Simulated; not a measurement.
**H_i (bond centre, by O) in In2O3 (R-3c), charge −1**

One charge state (−1) of a hydrogen interstitial in In2O3 (R-3c), run in a cell of 80 host atoms with 1 H put in.

Method: plane-wave PAW DFT, r2SCAN; relaxation and single points of a defect supercell at fixed charge in a uniform background.

### 1. Set-up

The cell holds 81 atoms: 32 In, 48 O and 1 H. Cell: a = 11.607 Å, b = 11.607 Å, c = 11.607 Å, α = 56.7°, β = 56.7°, γ = 56.7°. It derives from In2O3 (space group R-3c). Nearest the centre at fractional (0.601, 0.277, 0.703): H81 at 0.00 Å, O55 at 1.06 Å, In53 at 1.07 Å, O18 at 2.40 Å, O50 at 2.50 Å, In11 at 2.59 Å, O57 at 2.61 Å, O56 at 2.61 Å. The cell carries charge −1.

Structure file:

```xyz
81
Lattice="5.5087 3.1804 9.7090 -5.5087 3.1804 9.7090 0.0000 -6.3609 9.7090" Properties=species:S:1:pos:R:3 pbc="T T T"
In    0.0000    0.0000    9.3634
In    0.0000    0.0000   12.4819
In    0.0000    0.0000    5.2001
In    0.0000    0.0000    2.0816
O    -1.9374   -0.1753    6.0681
O     0.8169    1.7655    6.0681
O     1.1205   -1.5902    6.0681
O     1.9374    0.1753    8.4954
O    -1.1205    1.5902    8.4954
O    -0.8169   -1.7655    8.4954
In    0.0000   -3.1804   14.2179
In    0.0000   -3.1804   17.3364
In    0.0000   -3.1804   10.0546
In    0.0000   -3.1804    6.9361
O    -1.9374   -3.3557   10.9226
O     0.8169   -1.4149   10.9226
O     1.1205   -4.7707   10.9226
O     1.9374   -3.0052   13.3499
O    -1.1205   -1.5902   13.3499
O    -0.8169   -4.9460   13.3499
In   -2.7543    1.5902   14.2179
In   -2.7543    1.5902   17.3364
In   -2.7543    1.5902   10.0546
In   -2.7543    1.5902    6.9361
O    -4.6918    1.4149   10.9226
O    -1.9374    3.3557   10.9226
O    -1.6338    0.0000   10.9226
O    -0.8169    1.7655   13.3499
O    -3.8749    3.1804   13.3499
O    -3.5713   -0.1753   13.3499
In   -2.7543   -1.5902   19.0724
In   -2.7543   -1.5902   22.1909
In   -2.7543   -1.5902   14.9091
In   -2.7543   -1.5902   11.7906
O    -4.6918   -1.7655   15.7771
O    -1.9374    0.1753   15.7771
O    -1.6338   -3.1804   15.7771
O    -0.8169   -1.4149   18.2044
O    -3.8749    0.0000   18.2044
O    -3.5713   -3.3557   18.2044
In    2.7543    1.5902   14.2179
In    2.7543    1.5902   17.3364
In    2.7543    1.5902   10.0546
In    2.7543    1.5902    6.9361
O     0.8169    1.4149   10.9226
O     3.5713    3.3557   10.9226
O     3.8749    0.0000   10.9226
O     4.6918    1.7655   13.3499
O     1.6338    3.1804   13.3499
O     1.9374   -0.1753   13.3499
In    2.7543   -1.5902   19.0724
In    2.7543   -1.5902   22.1909
In    2.7543   -1.5902   14.9091
In    2.7543   -1.5902   11.7906
O     0.8169   -1.7655   15.7771
O     3.5713    0.1753   15.7771
O     3.8749   -3.1804   15.7771
O     4.6918   -1.4149   18.2044
O     1.6338    0.0000   18.2044
O     1.9374   -3.3557   18.2044
In    0.0000    3.1804   19.0724
In    0.0000    3.1804   22.1909
In    0.0000    3.1804   14.9091
In    0.0000    3.1804   11.7906
O    -1.9374    3.0052   15.7771
O     0.8169    4.9460   15.7771
O     1.1205    1.5902   15.7771
O     1.9374    3.3557   18.2044
O    -1.1205    4.7707   18.2044
O    -0.8169    1.4149   18.2044
In    0.0000    0.0000   23.9269
In    0.0000    0.0000   27.0454
In    0.0000    0.0000   19.7636
In    0.0000    0.0000   16.6451
O    -1.9374   -0.1753   20.6316
O     0.8169    1.7655   20.6316
O     1.1205   -1.5902   20.6316
O     1.9374    0.1753   23.0589
O    -1.1205    1.5902   23.0589
O    -0.8169   -1.7655   23.0589
H     1.7855   -1.6781   15.3435
```

Known beforehand: the electronic dielectric constant, (5.22, 5.22, 4.98), and the static one, (12.14, 12.14, 15.15), computed on the host (DFPT, PBEsol, on the r2SCAN cell), and a cell off the functional's own equilibrium shifts the ionic part.

The cell's shortest repeat is 11.0 Å.

### 2. Relaxation, r2SCAN

Each atom starts 0.05 Å or so off its site in a random direction. Forces are taken at one point at (¼, ¼, ¼). The cell holds 1 electron more than the neutral one, with a uniform background that keeps it neutral on the whole.

Input file qm1.relax/input.yaml:

```yaml
crystal:
  lattice:
    - [2.75434774, 1.59022343, 4.85449674]
    - [-2.75434774, 1.59022343, 4.85449674]
    - [0.0, -3.1804468, 4.85449676]
  atoms:
    - { symbol: In, position: [0.64293421, 0.64293421, 0.64293421] }
    - { symbol: In, position: [0.85706579, 0.85706579, 0.85706579] }
    - { symbol: In, position: [0.35706579, 0.35706579, 0.35706579] }
    - { symbol: In, position: [0.14293421, 0.14293421, 0.14293421] }
    - { symbol: O, position: [0.04658888, 0.75, 0.45341112] }
    - { symbol: O, position: [0.75, 0.45341112, 0.04658888] }
    - { symbol: O, position: [0.45341112, 0.04658888, 0.75] }
    - { symbol: O, position: [0.95341112, 0.25, 0.54658888] }
    - { symbol: O, position: [0.54658888, 0.95341112, 0.25] }
    - { symbol: O, position: [0.25, 0.54658888, 0.95341112] }
  supercell: [2, 2, 2]
  defects:
    - { interstitial: { symbol: H, position: [0.600903, 0.276779, 0.702655] } }
total_charge: -1
basis:
  ecutwfc: 500
  xc_grid: 2
hamiltonian:
  xc: r2scan
  pseudopotentials: { kind: paw, paw: { folder: soft_1 } }
kpoints:
  mp_grid: { grid: [1, 1, 1], shift: [0.25, 0.25, 0.25] }
scf:
  occupations: { method: fixed }
  max_iter: 80
output:
  forces: true
  charged_corrections:
    epsilon: [5.22, 5.22, 4.98]
    static_epsilon: [12.14, 12.14, 15.15]
relax:
  f_tol: 0.02
  max_steps: 80
  random_displacement: { amplitude: 0.05, seed: 7463 }
checkpoint:
  write: "../qm1.relax.run"
  compress: false
  write_wavefunctions: true
  write_every: 100000
```

On the command line:

```sh
dft run input.yaml --threads 4 --pin off --max-ram 15073MiB --backend cpu --events-out ev --progress --plain --runs-dir out
```

Numbers of over 12 decimals in the logs are rounded to 6 here.

The program printed:

```text
[... repeated set-up lines and file paths are left out, and long positions are rounded to six places ...]
Engine: dft, aarch64-unknown-linux-gnu
Pseudopotentials: kind: paw
Pseudopotential: In, paw, valence charge 13, recommended cutoff 500 eV (meta_gga), soft_1/In.paw
Pseudopotential: O, paw, valence charge 6, recommended cutoff 500 eV (meta_gga), soft_1/O.paw
Pseudopotential: H, paw, valence charge 1, recommended cutoff 500 eV (meta_gga), soft_1/H.paw
Functional definition: r2SCAN
  parameter k0 = 0.174
  parameter k1 = 0.065
  parameter a1 = 4.9479
  exchange = r2scan_x(k0 = k0, k1 = k1, a1 = a1)
  correlation = r2scan_c
Crystal: 81 atoms, lattice volume = 1020.616 Å³
Basis set: ecut = 500 eV, 25859 PW (Γ), exchange–correlation on 180×180×180 points (8 copies of the dense FFT grid, shifted against one another)
Bands: 434, of which v1, the nominal top of the filled ones, is band 353 counted from 1 (352 counted from 0)
Symmetry: 1 space group operations
k-points: 1
Non-local potential: In, projectors of the file, l = 0: 2, l = 1: 2, l = 2: 2, l = 3: 1
Non-local potential: O, projectors of the file, l = 0: 2, l = 1: 2, l = 2: 1
Non-local potential: H, projectors of the file, l = 0: 2, l = 1: 1
PAW form: soft (Blöchl's): semilocal exchange-correlation on the pseudo side does not see the compensation charge
PAW frozen core: In, regenerated for the run's functional (the file was generated under x = pbe(κ = 0.804, μ = 0.219515), c = pbe(β = 0.066725))
PAW frozen core: O, regenerated for the run's functional (the file was generated under x = pbe(κ = 0.804, μ = 0.219515), c = pbe(β = 0.066725))
PAW one-centre angular grid: In, 590 points (default); XC on 160 Gauss nodes
PAW one-centre angular grid: O, 302 points (default); XC on 160 Gauss nodes
PAW one-centre angular grid: H, 302 points (default); XC on 160 Gauss nodes
Initial density: superposition of atomic densities (chi_scale 0.1, normalization cell, long waves kept (reshape's long-wave potential 0.06 eV rms))
Initial wavefunctions: pseudopotential atomic-orbital guess
Functional: x = r2scan, c = r2scan; τ floored in thin density (d = 2e-4 eV/Å³)
SCF iter   1: F=—  HF=-206891.032368 eV  |F-HF|=—  |Δ(HF+E_count)|=         —  Δρ=7.16e-2  dr2=3.82e1  dr2_τ=3.86e0  ethr=3.10e-3  ⟨swp⟩=4.0  Hψ=1839  notcnv=0  defer=79
preconditioner: auto → Resta (q_TF=auto, 2.566 Å⁻¹)  ε∞=4.0  [insulator: Δε(μ)=1.754 eV  Ē_g=17.871 eV  n_scr=294 (ndim 8)  ℏωp=30.9 eV  f_vac=0.000  ε∞_Penn≈4.0]
SCF iter   2: F=—  HF=-206887.518433 eV  |F-HF|=—  |Δ(HF+E_count)|=    3.51e0  Δρ=3.74e-2  dr2=9.37e0  dr2_τ=4.73e-1  ethr=3.10e-3  ⟨swp⟩=3.0  Hψ=828  notcnv=0  defer=76
SCF iter   3: F=—  HF=-206887.255782 eV  |F-HF|=—  |Δ(HF+E_count)|=   2.63e-1  Δρ=8.93e-3  dr2=8.94e-1  dr2_τ=9.22e-2  ethr=1.33e-3  ⟨swp⟩=3.0  Hψ=716  notcnv=0  defer=79
SCF iter   4: F=—  HF=-206887.169855 eV  |F-HF|=—  |Δ(HF+E_count)|=   8.59e-2  Δρ=3.64e-3  dr2=9.93e-2  dr2_τ=1.32e-2  ethr=1.27e-4  ⟨swp⟩=3.0  Hψ=1021  notcnv=0  defer=79
SCF iter   5: F=—  HF=-206887.177665 eV  |F-HF|=—  |Δ(HF+E_count)|=   7.81e-3  Δρ=1.09e-3  dr2=1.01e-2  dr2_τ=8.40e-4  ethr=1.41e-5  ⟨swp⟩=3.0  Hψ=828  notcnv=0  defer=79
SCF iter   6: F=—  HF=-206887.180460 eV  |F-HF|=—  |Δ(HF+E_count)|=   2.79e-3  Δρ=6.68e-4  dr2=3.71e-3  dr2_τ=4.16e-4  ethr=1.43e-6  ⟨swp⟩=3.0  Hψ=1021  notcnv=0  defer=79
SCF iter   7: F=—  HF=-206887.181216 eV  |F-HF|=—  |Δ(HF+E_count)|=   7.55e-4  Δρ=1.06e-4  dr2=1.10e-4  dr2_τ=9.64e-6  ethr=5.26e-7  ⟨swp⟩=3.0  Hψ=715  notcnv=0  defer=79
SCF iter   8: F=—  HF=-206887.181266 eV  |F-HF|=—  |Δ(HF+E_count)|=   5.07e-5  Δρ=8.66e-5  dr2=6.51e-5  dr2_τ=6.94e-6  ethr=1.55e-8  ⟨swp⟩=3.0  Hψ=922  notcnv=0  defer=79
SCF iter   9: F=-206887.181256 eV  HF=-206887.181255 eV  |F-HF|=8.90e-7  |Δ(HF+E_count)|=   1.10e-5  Δρ=1.37e-5  dr2=2.00e-6  dr2_τ=9.33e-8  ethr=1.42e-9  ⟨swp⟩=3.0  Hψ=1716  notcnv=0
SCF 1 converged in 9 iterations: F = -206887.181256 eV  dr2 = 2.00e-6
  greatest PAW one-centre occupation: 0.990 electrons in one spin orbital (limit 2), on the In atom at site 43 (counted from 0), in its partial waves of l = 2
relax step   1: F+E_penalty+E_count = -206887.18125621 eV  Δ(F+E_penalty+E_count) = +0.000e0 eV  max|allowed force component| = 3.235e1 eV/Å  Δτ_max = 0.0000 Å  (9 SCF iters, dr2 threshold 1.00e-5 eV, accepted)
[... the SCF cycles and remarks between the steps are left out from here to the last step ...]
relax step   2: F+E_penalty+E_count = -206894.22071785 eV  Δ(F+E_penalty+E_count) = -7.039e0 eV  max|allowed force component| = 1.116e1 eV/Å  Δτ_max = 0.1493 Å  (7 SCF iters, dr2 threshold 1.00e-4 eV, accepted)
relax step   3: F+E_penalty+E_count = -206896.35237090 eV  Δ(F+E_penalty+E_count) = -2.132e0 eV  max|allowed force component| = 3.486e0 eV/Å  Δτ_max = 0.1645 Å  (6 SCF iters, dr2 threshold 1.00e-4 eV, accepted)
relax step   4: F+E_penalty+E_count = -206896.94799967 eV  Δ(F+E_penalty+E_count) = -5.956e-1 eV  max|allowed force component| = 7.066e-1 eV/Å  Δτ_max = 0.1734 Å  (6 SCF iters, dr2 threshold 1.00e-4 eV, accepted)
relax step   5: F+E_penalty+E_count = -206897.09296740 eV  Δ(F+E_penalty+E_count) = -1.450e-1 eV  max|allowed force component| = 6.842e-1 eV/Å  Δτ_max = 0.2000 Å  (6 SCF iters, dr2 threshold 3.12e-5 eV, accepted)
relax step   6: F+E_penalty+E_count = -206897.19505545 eV  Δ(F+E_penalty+E_count) = -1.021e-1 eV  max|allowed force component| = 1.756e0 eV/Å  Δτ_max = 0.1973 Å  (5 SCF iters, dr2 threshold 2.93e-5 eV, accepted)
relax step   7: F+E_penalty+E_count = -206897.33833775 eV  Δ(F+E_penalty+E_count) = -1.433e-1 eV  max|allowed force component| = 1.935e0 eV/Å  Δτ_max = 0.2000 Å  (5 SCF iters, dr2 threshold 1.00e-4 eV, accepted)
relax step   8: F+E_penalty+E_count = -206897.52587840 eV  Δ(F+E_penalty+E_count) = -1.875e-1 eV  max|allowed force component| = 1.665e0 eV/Å  Δτ_max = 0.1952 Å  (5 SCF iters, dr2 threshold 1.00e-4 eV, accepted)
relax step   9: F+E_penalty+E_count = -206897.74638838 eV  Δ(F+E_penalty+E_count) = -2.205e-1 eV  max|allowed force component| = 1.668e0 eV/Å  Δτ_max = 0.2000 Å  (6 SCF iters, dr2 threshold 1.00e-4 eV, accepted)
relax step  10: F+E_penalty+E_count = -206897.96390278 eV  Δ(F+E_penalty+E_count) = -2.175e-1 eV  max|allowed force component| = 9.249e-1 eV/Å  Δτ_max = 0.2000 Å  (6 SCF iters, dr2 threshold 1.00e-4 eV, accepted)
relax step  11: F+E_penalty+E_count = -206898.03404534 eV  Δ(F+E_penalty+E_count) = -7.014e-2 eV  max|allowed force component| = 1.368e-1 eV/Å  Δτ_max = 0.1975 Å  (5 SCF iters, dr2 threshold 1.00e-4 eV, accepted)
relax step  12: F+E_penalty+E_count = -206898.04293940 eV  Δ(F+E_penalty+E_count) = -8.894e-3 eV  max|allowed force component| = 1.487e-1 eV/Å  Δτ_max = 0.1404 Å  (7 SCF iters, dr2 threshold 1.17e-6 eV, accepted)
relax step  13: F+E_penalty+E_count = -206898.03442203 eV  Δ(F+E_penalty+E_count) = +8.517e-3 eV  max|allowed force component| = 5.187e-1 eV/Å  Δτ_max = 0.1924 Å  (8 SCF iters, dr2 threshold 1.38e-6 eV, rejected (line search))
relax step  14: F+E_penalty+E_count = -206898.04800840 eV  Δ(F+E_penalty+E_count) = -5.069e-3 eV  max|allowed force component| = 2.658e-2 eV/Å  Δτ_max = 0.0844 Å  (8 SCF iters, accepted)
SCF iter   1: F=—  HF=-206898.045567 eV  |F-HF|=—  |Δ(HF+E_count)|=         —  Δρ=4.43e-4  dr2=9.23e-4  dr2_τ=5.11e-3  ethr=1.14e-6  ⟨swp⟩=5.0  Hψ=1326  notcnv=0  defer=79
SCF iter   2: F=—  HF=-206898.046697 eV  |F-HF|=—  |Δ(HF+E_count)|=   1.13e-3  Δρ=2.10e-4  dr2=1.58e-4  dr2_τ=2.25e-5  ethr=1.31e-7  ⟨swp⟩=2.0  Hψ=826  notcnv=0  defer=79
SCF iter   3: F=—  HF=-206898.046772 eV  |F-HF|=—  |Δ(HF+E_count)|=   7.44e-5  Δρ=6.55e-5  dr2=2.38e-5  dr2_τ=3.37e-6  ethr=2.24e-8  ⟨swp⟩=2.0  Hψ=710  notcnv=0  defer=77
SCF iter   4: F=—  HF=-206898.048319 eV  |F-HF|=—  |Δ(HF+E_count)|=   1.55e-3  Δρ=3.36e-5  dr2=8.56e-6  dr2_τ=1.18e-6  ethr=3.37e-9  ⟨swp⟩=3.0  Hψ=711  notcnv=0  defer=77
SCF iter   5: F=—  HF=-206898.048318 eV  |F-HF|=—  |Δ(HF+E_count)|=   6.42e-7  Δρ=6.06e-6  dr2=3.97e-7  dr2_τ=2.77e-8  ethr=1.21e-9  ⟨swp⟩=2.0  Hψ=710  notcnv=0  defer=77
SCF iter   6: F=-206898.048318 eV  HF=-206898.048318 eV  |F-HF|=3.93e-8  |Δ(HF+E_count)|=   1.01e-7  Δρ=3.39e-6  dr2=9.08e-8  dr2_τ=1.02e-8  ethr=1.42e-11  ⟨swp⟩=5.0  Hψ=1548  notcnv=0
SCF 15 converged in 6 iterations: F = -206898.048318 eV  dr2 = 9.08e-8
relax step  15: F+E_penalty+E_count = -206898.04831799 eV  Δ(F+E_penalty+E_count) = -3.096e-4 eV  max|allowed force component| = 7.280e-3 eV/Å  Δτ_max = 0.0184 Å  (6 SCF iters, accepted)
NSCF: frozen V_eff on 1 k-points
the band table was solved once a step of the walk had ended and its energy, with any forces and stress, was formed, with the checks that follow a solve (1641 applications of the Hamiltonian). They found nothing against the state; [...]
iter 1 solved again at ethr=1.29e-11 eV; its pass at ethr=3.10e-3 eV (dr2=9.09e-8 eV) is discarded
SCF iter   1: F=—  HF=-206898.048318 eV  |F-HF|=—  |Δ(HF+E_count)|=         —  Δρ=3.39e-6  dr2=9.08e-8  dr2_τ=1.02e-8  ethr=1.29e-11  ⟨swp⟩=1.0  Hψ=1207  notcnv=0
SCF iter   2: F=-206898.048318 eV  HF=-206898.048318 eV  |F-HF|=2.62e-9  |Δ(HF+E_count)|=   2.76e-9  Δρ=1.24e-6  dr2=1.45e-8  dr2_τ=2.31e-9  ethr=1.29e-11  ⟨swp⟩=4.0  Hψ=1201  notcnv=0
SCF 16 converged in 2 iterations: F = -206898.048318 eV  dr2 = 1.45e-8
NSCF: frozen V_eff on 1 k-points
the band table was solved once a step of the walk had ended and its energy, with any forces and stress, was formed, with the checks that follow a solve (1192 applications of the Hamiltonian). They found nothing against the state; [...]
SCF converged after 2 iterations
Free energy (F): -206898.048318 eV
Harris-Foulkes:  -206898.048318 eV  (|F-HF|=2.62e-9)
Internal energy: -206898.048318 eV  (E = F + TS)
E sigma→0 (E₀):  -206898.048318 eV
Fermi energy:    10.700719 eV
--- Per-component energies (eV) ---
  E_band       = -195.576755
  E_kinetic    = 15247.054027
  E_local      = -45142.281870  (includes V_loc(G=0)·N_el)
  E_nonlocal   = 13061.827656
  E_hartree    = 17792.402850
  E_xc         = -7594.068967
  E_vxc        = -7891.819133  (∫ρ·V_xc dr)
  E_paw        = -143608.215645  (= ΣΔE_a)
  E_vpaw       = -11563.811375  (= ΣTr[D̂ρ^β])
  E_aug_tail   = 0.009492  (compensation charges beyond the density's cutoff)
  E_vtau       = 508.638524  (kinetic-family band-sum trace: ∫τ·v_τ [+ j·A + Jᵃ·Aᵃ] dr)
  E_ewald      = -56684.140275
  E_core_change = 29.364413  (= ΣΔE_core)
  E_smearing   = -0.000000  (= −TS)
  E_closure    = -0.000000  (closes the sum)
  E_deformation_potential = -17.712194  (in the stress; not in F)
  Σ components = -206898.048318   (vs F -206898.048318, Δ=0.00e0)
--- Forces (eV/Å), atoms counted from 1 ---
  atom   1  In     0.00064363    -0.00261412     0.00176643
  atom   2  In    -0.00229499     0.00287490    -0.00446317
  [... 8 atoms left out ...]
  atom  11  In    -0.00038010    -0.00380116    -0.00643631
  atom  12  In    -0.00400446    -0.00532325     0.00489384
  [... 5 atoms left out ...]
  atom  18  O     -0.00165279     0.00074654     0.00422152
  [... 31 atoms left out ...]
  atom  50  O     -0.00040623    -0.00094288     0.00236456
  [... 2 atoms left out ...]
  atom  53  In     0.00663448     0.00038109    -0.00312225
  [... 1 atom left out ...]
  atom  55  O      0.00134789    -0.00016475    -0.00070450
  atom  56  O     -0.00326771    -0.00201394    -0.00113590
  atom  57  O     -0.00149653     0.00190952    -0.00084378
  [... 16 atoms left out ...]
  atom  74  In    -0.00482278     0.00667485     0.00465608
  [... 6 atoms left out ...]
  atom  81  H      0.00173799    -0.00047675     0.00372918
  max |Σ_I F_I| component: 8.01e-4 eV/Å
--- Charged-cell corrections in eV (Makov–Payne, q = -1.000 e, ε = [12.140, 12.140, 15.150]) ---
  F (periodic)     = -206898.048318  (uncorrected; the corrections below are reported, never added to it)
  E_corr1          = +0.158000  (monopole, q²α_M/2ε̄L, of the cell on which ε is isotropic)
  F Makov-Payne    = -206897.890318  (F + E_corr1; no measured alignment; for a localised charge, not one spread in a band: unchecked)
  no potential alignment in this run, which stands beside a crystal: run the host's input off dft write-host-input, and read the two finished runs by dft place-levels (neither reads a slab, a wire or a sheet, whose cell leaves a vacuum)
--- Band table (eV) ---
  k-point 0: bands = ["-11.7634", "-9.9263", "-9.6757", "-9.6180", [... 426 left out ...] "19.8382", "19.8644", "19.9070", "20.0532"]
--- Relaxed structure (15 steps of the walk, 14 accepted, 0 SCFs on fresh bases) ---
  F+E_penalty+E_count = -206898.04831799 eV   max|allowed force component| = 7.280e-3 eV/Å
  atoms:
    - { symbol: In, position: [0.319686, 0.319848, 0.325841] }
    - { symbol: In, position: [0.430066, 0.427026, 0.428307] }
    [... 8 atoms left out ...]
    - { symbol: In, position: [0.317198, 0.316301, 0.827074] }
    - { symbol: In, position: [0.415920, 0.436603, 0.942259] }
    [... 5 atoms left out ...]
    - { symbol: O, position: [0.477045, 0.125596, 0.771333] }
    [... 31 atoms left out ...]
    - { symbol: O, position: [0.627262, 0.268477, 0.474378] }
    [... 2 atoms left out ...]
    - { symbol: In, position: [0.687960, 0.161260, 0.669738] }
    [... 1 atom left out ...]
    - { symbol: O, position: [0.551797, 0.364348, 0.722033] }
    - { symbol: O, position: [0.876157, 0.223548, 0.521698] }
    - { symbol: O, position: [0.727028, 0.022027, 0.871708] }
    [... 16 atoms left out ...]
    - { symbol: In, position: [0.574019, 0.580935, 0.564646] }
    [... 6 atoms left out ...]
    - { symbol: H, position: [0.615617, 0.330114, 0.773418] }
```

Elapsed: 8.9 min, on 4 threads of Arm Neoverse V2, shared host; peak memory 3.8 GiB.

Relaxation path:

| step | energy less that of the first step (eV) | largest force component (eV/Å) |
| --- | --- | --- |
| 1 | 0.0000 | 32.3477 |
| 2 | -7.0395 | 11.1558 |
| 3 | -9.1711 | 3.4860 |
| 4 | -9.7667 | 0.7066 |
| 5 | -9.9117 | 0.6842 |
| 6 | -10.0138 | 1.7558 |
| 7 | -10.1571 | 1.9345 |
| 8 | -10.3446 | 1.6651 |
| 9 | -10.5651 | 1.6679 |
| 10 | -10.7826 | 0.9249 |
| 11 | -10.8528 | 0.1368 |
| 12 | -10.8617 | 0.1487 |
| 13 | -10.8532 | 0.5187 |
| 14 | -10.8668 | 0.0266 |
| 15 | -10.8671 | 0.0073 |

Relaxation step 13 was tried and not accepted.

The atoms that moved most (Å, from the sites as typed, ahead of the random displacement, the mean shift of all atoms taken out):

| atom | dx | dy | dz | length |
| --- | --- | --- | --- | --- |
| H81 | -0.217 | -0.231 | 1.343 | 1.380 |
| O55 | 0.211 | 0.089 | 0.123 | 0.260 |
| In53 | 0.143 | 0.034 | -0.166 | 0.222 |
| In12 | -0.118 | -0.099 | 0.084 | 0.176 |
| O60 | -0.036 | 0.097 | -0.104 | 0.146 |
| O79 | 0.059 | -0.040 | -0.108 | 0.129 |
| O9 | -0.059 | -0.091 | 0.001 | 0.108 |
| In74 | -0.042 | 0.085 | 0.046 | 0.105 |

The largest force component ends at 0.0073 eV/Å, within the tolerance of 0.02 eV/Å. The energy fell by 10.87 eV, counted from the randomly displaced start.

Neighbours of H81 at the end:

| atom | distance (Å) |
| --- | --- |
| O55 | 0.982 |
| O60 | 1.983 |
| In12 | 2.294 |
| In53 | 2.381 |
| O59 | 2.444 |
| In74 | 2.563 |
| In51 | 2.714 |
| O57 | 2.796 |
| O38 | 2.847 |

(Part 1 of 2 ends here.)

[Logs are printed without paths, hosts, clocks, repeated set-up lines and the standing remarks that a program may print on its own settings, such as how far it seeks lower states.]

[Hosts, paths, dates, database ids (printed as entryN), source tags and the programs' standing remarks are cut or masked in the printed files.]

[A defect's name tells the site on which it was built; relaxed atoms can leave that site.]

[For some hosts the program warned that the k-mesh of the response run may be too coarse for force constants and the static dielectric constant; such warnings are not shown here.]
